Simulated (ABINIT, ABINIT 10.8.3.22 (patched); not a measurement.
**NaHO (R3m): RPA correlation energy against the basis**

Wanted: RPA correlation energy of NaHO (R3m), with cost.

Calculated with ABINIT 10.8.3.22 (patched build); LDA and many-body steps on it, plane waves.

Most raw output is cut from this account.

### Step 1. The structure

The structure is trigonal, space group R3m (No. 160). The conventional cell has a = 3.811 Å, b = 3.811 Å, c = 7.622 Å, α = 90.00°, β = 90.00°, γ = 120.00°. Nearest to Na lie 3 H at 2.26 Å and 6 O at 2.44 to 2.65 Å. H has 1 O at 0.97 Å and 3 Na at 2.26 Å nearest. Nearest to O lie 1 H at 0.97 Å and 6 Na at 2.44 to 2.65 Å. Farther neighbours and most contacts between anions are not listed.

The cell and positions are those that the Materials Project relaxed with its own functionals (PBE, PBE+U or r2SCAN), kept fixed.

### Step 2. Empty states on the mesh, 4×4×4 mesh, 113 bands

This step: ABINIT 10.8.3.22 (patched build); DFT, LDA, plane waves, norm-conserving pseudopotentials.

The sums over transitions need many empty states on a uniform mesh; this step solves for them.

Contents of run.abi:

```
acell 3*1.0 Angstrom
rprim 
  1.905653384186 1.100229494321 2.540512334809
  -1.905653384186 1.100229494321 2.540512334809
  -0.000000000000 -2.200458988704 2.540512334782
ntypat 3
znucl 11 1 8
natom 3
typat 1 2 3
xred 
  0.014030000000 0.014030000000 0.014030000000
  0.613306000000 0.613306000000 0.613306000000
  0.485869000000 0.485869000000 0.485869000000
pp_dirpath "pseudos"
pseudos "Na.upf, H.upf, O.upf"
ecut 38
ngkpt 4 4 4
nshiftk 1
shiftk 0 0 0
kptopt 1
chksymbreak 0
iscf -2
irdden 1
istwfk *1
nband 113
nbdbuf 10
tolwfr 1e-09
nstep 60
prtvol 0
indata_prefix "in"
outdata_prefix "out"
tmpdata_prefix "tmp"
```

Launch:

```bash
$ abinit run.abi > log
```

Run time: 2.3 min. Hardware: 1 MPI rank of Arm Neoverse N1, shared host; peak memory 0.11 GiB.

Numbers from this step:

```yaml
gap: 3.075 eV
k_of_the_valence_top: 0, 0, 0
k_of_the_conduction_bottom: 0, 0, 0
least_direct_gap: 3.075 eV
k_points_computed: 13
lowest_point_of_the_top_converged_band_above_the_valence_top: 111.0954 eV
```

On this mesh the gap is 3.075 eV.

The density comes from a self-consistent run that is not shown.

### Step 3. RPA energy: 4×4×4 mesh, 23 bands, screening to 43.5 eV

The RPA dielectric matrix is built and inverted for each q.

This step: RPA screening on LDA, plane waves, norm-conserving pseudopotentials.

run.abi, as its differences from that of step 2:

```diff
@@ -21,10 +21,15 @@
 chksymbreak 0
-iscf -2
-irdden 1
 istwfk *1
-nband 113
-nbdbuf 10
-tolwfr 1e-09
-nstep 60
-prtvol 0
+occopt 1
+irdwfk 1
+optdriver 3
+nband 23
+ecuteps 1.6
+inclvkb 2
+awtr 1
+symchi 1
+gwcalctyp 1
+nfreqre 0
+nfreqim 8
+gwrpacorr 1
 indata_prefix "in"
```

Launch:

```bash
$ abinit run.abi > log
```

Wall time 22 s (1 MPI rank); peak memory 0.14 GiB.

Numbers from this step:

* ε∞ with local fields, on this mesh, along the program's q direction: 2.379
* the same without local fields: 2.558
* plasma frequency: 26.27 eV
* plane waves in the screening matrix: 21
* RPA correlation energy: -2.992 eV

Local fields lower ε∞ by 7 %. On a Γ-centred mesh this coarse the value itself is usually too large, while a short band sum pulls it down.

### Step 4. RPA energy: 4×4×4 mesh, 41 bands, screening to 70.7 eV

run.abi, as its differences from that of step 3:

```diff
@@ -25,4 +25,4 @@
 optdriver 3
-nband 23
-ecuteps 1.6
+nband 41
+ecuteps 2.6
 inclvkb 2
```

Launch:

```bash
$ abinit run.abi > log
```

The job ended after 53 s (1 MPI rank; peak memory 0.19 GiB).

Numbers from this step:

```yaml
eps_infinity_with_local_fields_on_this_mesh_along_the_program_s_q_direction: 2.390
the_same_without_local_fields: 2.598
plasma_frequency: 26.27 eV
plane_waves_in_the_screening_matrix: 51
rpa_correlation_energy: -5.986 eV
```

### Step 5. RPA energy: 4×4×4 mesh, 69 bands, screening to 108.8 eV

run.abi, as its differences from that of step 4:

```diff
@@ -25,4 +25,4 @@
 optdriver 3
-nband 41
-ecuteps 2.6
+nband 69
+ecuteps 4
 inclvkb 2
```

Launch:

```bash
$ abinit run.abi > log
```

Run time: 2 min. Hardware: 1 MPI rank; peak memory 0.28 GiB.

Numbers from this step:

* ε∞ with local fields, on this mesh, along the program's q direction: 2.385
* the same without local fields: 2.611
* plasma frequency: 26.27 eV
* plane waves in the screening matrix: 89
* RPA correlation energy: -8.757 eV

### Step 6. RPA energy: 4×4×4 mesh, 103 bands, screening to 144.2 eV

run.abi, as its differences from that of step 5:

```diff
@@ -25,4 +25,4 @@
 optdriver 3
-nband 69
-ecuteps 4
+nband 103
+ecuteps 5.3
 inclvkb 2
```

Launch:

```bash
$ abinit run.abi > log
```

Wall time 4.7 min (1 MPI rank); peak memory 0.43 GiB.

This step gave:

```
ε∞ with local fields, on this mesh, along the program's q direction : 2.381
the same without local fields                                       : 2.615
plasma frequency                                                    : 26.27 eV
plane waves in the screening matrix                                 : 131
RPA correlation energy                                              : -10.99 eV
```

### Step 7. RPA energy: 4×4×4 mesh, 41 bands, screening to 136.1 eV, 14 frequencies

run.abi, as its differences from that of step 6:

```diff
@@ -25,4 +25,4 @@
 optdriver 3
-nband 103
-ecuteps 5.3
+nband 41
+ecuteps 5
 inclvkb 2
@@ -32,3 +32,3 @@
 nfreqre 0
-nfreqim 8
+nfreqim 14
 gwrpacorr 1
```

Launch:

```bash
$ abinit run.abi > log
```

The job ended after 94 s (1 MPI rank; peak memory 0.2 GiB).

Numbers from this step:

* ε∞ with local fields, on this mesh, along the program's q direction: 2.372
* the same without local fields: 2.598
* plasma frequency: 26.27 eV
* plane waves in the screening matrix: 113
* RPA correlation energy: -7.287 eV

### Step 8. The rungs together

Times are wall times on 1 MPI rank of Arm Neoverse N1, shared host, good to a factor of about two.

| bands | cutoff (eV) | plane waves | frequencies | E_c (eV/atom) | time |
| --- | --- | --- | --- | --- | --- |
| 23 | 43.5 | 21 | 8 | -0.997 | 22 s |
| 41 | 70.7 | 51 | 8 | -1.995 | 53 s |
| 69 | 108.8 | 89 | 8 | -2.919 | 2 min |
| 103 | 144.2 | 131 | 8 | -3.664 | 4.7 min |
| 41 | 136.1 | 113 | 14 | -2.429 | 94 s |

### Step 9. What came out

| Property | Result |
| --- | --- |
| 4×4×4 mesh, 23 bands, screening to 43.5 eV | -0.997 eV/atom |
| 4×4×4 mesh, 41 bands, screening to 70.7 eV | -1.995 eV/atom |
| 4×4×4 mesh, 69 bands, screening to 108.8 eV | -2.919 eV/atom |
| 4×4×4 mesh, 103 bands, screening to 144.2 eV | -3.664 eV/atom |
| limit by the two highest rungs | -5.08 eV/atom |

In words: Rows off the diagonal of bands and cutoff are checks and stay out of the ladder. The energy is still falling: −0.745 eV/atom over the last rung. A line in cutoff^(−3/2) puts the limit near -5.08 eV/atom, 39 % beyond the top rung; the pair below gives -3.94, so the estimate is rough. The value holds the valence electrons of these pseudopotentials alone, on one mesh; differences between structures converge far faster than the total.

[Paths, hosts, dates, memory and timing lines, banners, echoed tables and standing remarks are left out of the program output.]

[Logs are printed without paths, hosts, clocks, repeated set-up lines and the standing remarks that a program may print on its own settings, such as how far it seeks lower states.]

[Runs of the session that timed out or met a known fault of the program may be left out.]

[Hosts, paths, dates, database ids (printed as entryN), source tags and the programs' standing remarks are cut or masked in the printed files.]

[G0W0 gaps are taken among the corrected bands and points alone; a level outside them can change the order at an edge.]

[Where the unnamed code stands beside ABINIT at settings called matched, ABINIT's density can come from a denser mesh and the files from another edition; pairs whose starting gaps differed by over 0.03 eV were left out, so agreement reads better than it is.]
